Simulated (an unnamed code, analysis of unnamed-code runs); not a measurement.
# LiCl (Fm-3m):Sn_Li, energy along the line between two charge states (+2/+1), part 2 of 2

How strongly does a change of charge at Sn_Li couple to the lattice of LiCl (Fm-3m)? We take a cell of 64 host atoms with 1 Li taken out and 1 Sn put in, with the states relaxed beforehand.

unnamed code; plane-wave PAW DFT, r2SCAN; two charge states of a defect supercell on the line between their minima, with what follows for optical transitions and capture.

So far. Step 3 (Points between and beyond the minima): On a common scale the upper curve is charge +2 with an electron at the conduction bottom, so its minimum is set 6.05 eV (gap less level) over that of charge +1. Step 4 (The curves put together): ΔQ = 2.394 amu½ Å, ΔR = 0.430 Å, so the mode's mass is 31.1 amu.

## (4) The curves put together (continued)

Move from the lower to the upper state's minimum by atom:

| atom | x (Å) | y (Å) | z (Å) | size |
| --- | --- | --- | --- | --- |
| Cl31 | 0.148 | 0.002 | 0.001 | 0.148 |
| Cl62 | -0.001 | -0.148 | 0.000 | 0.148 |
| Cl61 | -0.002 | 0.001 | -0.147 | 0.147 |
| Cl53 | -0.002 | 0.001 | 0.147 | 0.147 |
| Cl46 | -0.003 | 0.146 | 0.001 | 0.146 |
| Cl63 | -0.145 | 0.001 | 0.001 | 0.145 |
| Li28 | -0.034 | 0.033 | 0.002 | 0.047 |
| Li51 | 0.034 | 0.001 | -0.033 | 0.047 |
| Li42 | 0.000 | -0.033 | 0.033 | 0.047 |
| Li27 | -0.032 | 0.002 | 0.033 | 0.046 |
| Li58 | -0.001 | 0.032 | 0.033 | 0.046 |
| Li60 | 0.032 | 0.033 | 0.000 | 0.046 |

## (5) Vertical changes of charge, corrected

In an optical transition the ions can't follow, so only the electrons screen the change of charge; place-levels corrects the end points with that in mind.

The input, cc2.vertical.yaml:

```yaml
host:
  run: host.point.run
  levels_from: { run: edges.point.run }
states: [qp1.point.run, qp2_M1.point.run]
geometry_from:
  qp1.point.run: qp1.relax_smeared.run
  qp2_M1.point.run: qp2_M1.relax_smeared.run
  cc2.qp2_M1.l1.run: qp2_M1.relax_smeared.run
  cc2.qp1.l0.run: qp1.relax_smeared.run
chemical_potentials:
  Li:
    energy: -205.1324
    dataset: "<sha256 of the dataset>"
  Sn:
    energy: -6038.638927
    dataset: "<sha256 of the dataset>"
epsilon: 3.15
static_epsilon: 9.36
vertical:
  - { from: cc2.qp2_M1.l1.run, to: cc2.qp1.l1.run, alignment: { sites: { defect_position: [0.5, 0.5, 0.5] } } }
  - { from: cc2.qp1.l0.run, to: cc2.qp2_M1.l0.run, alignment: { sites: { defect_position: [0.5, 0.5, 0.5] } } }
```

Command:

```sh
$ dft place-levels cc2.vertical.yaml -- --threads 4 --pin off --max-ram 14131MiB
```

Output:

```text
[...]
(+2/+1) 1.240 eV above the valence edge, 6.051 eV under the conduction edge
formation energy of charge +2: -0.121 eV with the Fermi level at the valence edge
formation energy of charge +1: +1.119 eV with the Fermi level at the valence edge
vertical +2 to +1: -4.915 eV against the conduction edge, +2.376 eV against the valence edge
  from vertical[0].from (cc2.qp2_M1.l1.run) to vertical[0].to (cc2.qp1.l1.run): correction -0.515 eV (with +0.000 eV of the moments' energy among images, +0.000 omitted), at epsilon 3.15, the first's at 9.36; [...]
  one-particle level at charge +2: +1.454 eV over the valence edge, correction -1.104 eV
  of that level: its mesh has one k-point along a cell vector, or a list of points, so that it can be tenths of an eV off: output.eigenstates.nscf_kmesh removes part of the error, and two divisions an axis in kpoints.mp_grid remove most of it
  one-particle level at charge +1: +3.311 eV over the valence edge, correction +0.075 eV
[...]
vertical +1 to +2: +7.134 eV against the conduction edge, -0.157 eV against the valence edge
[...]
charge +2: -47205.4761 eV with its correction of +1.415 eV, at epsilon 9.36, aligned at sites: +0.2804 eV, mean over 37 atomic sites at or beyond 5.11 Å from the defect at [0.5000, 0.5000, 0.5000], with +0.000000 for the charge's moments and without [...]
[...]
of states[1] (qp2_M1.point.run): how wide its charge is, is not read beside other atoms or cores, and a band state would take no correction. [...]
  of states[0] (qp1.point.run): how wide its charge is, is not read beside other atoms or cores, and a band state would take no correction. [...]
  of vertical[0].from (cc2.qp2_M1.l1.run): how wide its charge is, is not read beside other atoms or cores, and a band state would take no correction. [...]
  of vertical[0].to (cc2.qp1.l1.run): its only k-point is the zone centre, where a defect's energies can be off by tenths of an eV or more: see "From the zone centre to a mesh" in the quickstart
  of vertical[1].from (cc2.qp1.l0.run): how wide its charge is, is not read beside other atoms or cores, and a band state would take no correction. [...]
  of vertical[1].to (cc2.qp2_M1.l0.run): its only k-point is the zone centre, where a defect's energies can be off by tenths of an eV or more: see "From the zone centre to a mesh" in the quickstart; stability_check_not_made
```

It took 0.38 s on 4 threads of Arm Neoverse V1, shared host.

Vertical changes of charge, corrected (eV). The first two columns give the cost with the electron taken from or given to that edge; the vertical level is the first column, with its sign turned where an electron leaves. One-particle levels count from the valence top, with their correction in brackets; a star marks one that the program finds not clear of the host's bands.

| charges | cost, electron at the valence top | cost, electron at the conduction bottom | correction | one-particle level, first charge | second charge |
| --- | --- | --- | --- | --- | --- |
| +2 to +1 | 2.38 | -4.91 | -0.51 | 1.45 (-1.10) | 3.31 (+0.07) |
| +1 to +2 | -0.16 | 7.13 | 1.29 | 1.04 (-0.72) | -0.70 (-1.87) * |

## (6) Results

```yaml
level_plus_2_plus_1_above_the_valence_top: 1.24 eV
delta_q: 2.39 amu½ Å
relaxation_energy_of_charge_plus_2: 0.67 eV
relaxation_energy_of_charge_plus_1: 0.77 eV
effective_phonon_of_charge_plus_1: 34 meV
huang_rhys_factor_of_charge_plus_1: 22.4
vertical_level_plus_2_to_plus_1: 2.38 eV above the valence top
vertical_level_plus_1_to_plus_2: 0.16 eV above the valence top
```

What this shows: A change of charge +2/+1 moves the atoms by ΔQ = 2.39 amu½ Å and the cell's lattice takes up 0.67 eV (charge +2) and 0.77 eV (charge +1). From the lower to the upper state's minimum the largest moves are about 0.15 Å, by 6 Cl atoms, 2.7 Å from the defect's centre. One parabola misses the points of the upper curve by much, through anharmonicity or a point on another state, so phonon energy and S are rough. From the cell's curves alone, an electron falling from the conduction bottom emits at 5.28 eV, and lifting it back takes 6.72 eV. For +2 to +1, the corrected one-particle levels (1.45 and 3.31 eV) miss the vertical level from total energies (2.38 eV) by up to 0.93 eV; r2SCAN's curvature in the occupation and the error of the finite-size corrections both go into that miss. With the corrections the emission is 4.91 eV, not 5.28: the difference comes from what the ions beyond the cell would take up later and the corrections and alignments at the two structures. Ions beyond the cell can't answer the change of charge, so relaxation energies and S on the line, which come from uncorrected cell energies, are too small in ionic hosts, in small cells by a factor that can pass two. The runs told in this session's steps took 11 min of wall time together, on 4 threads. Keep in mind: sampling at the zone centre alone can move energies of charged and open-shell states by tenths of an eV or more in cells of this size; r2SCAN makes the gap too small and tends to spread out bound carriers; spin–orbit coupling, which can matter with heavy atoms, is left out.

[Logs are printed without paths, hosts, clocks, repeated set-up lines and the standing remarks that a program may print on its own settings, such as how far it seeks lower states.]

[Hosts, paths, dates, database ids (printed as entryN), source tags and the programs' standing remarks are cut or masked in the printed files.]

[For some hosts the program warned that the k-mesh of the response run may be too coarse for force constants and the static dielectric constant; such warnings are not shown here.]
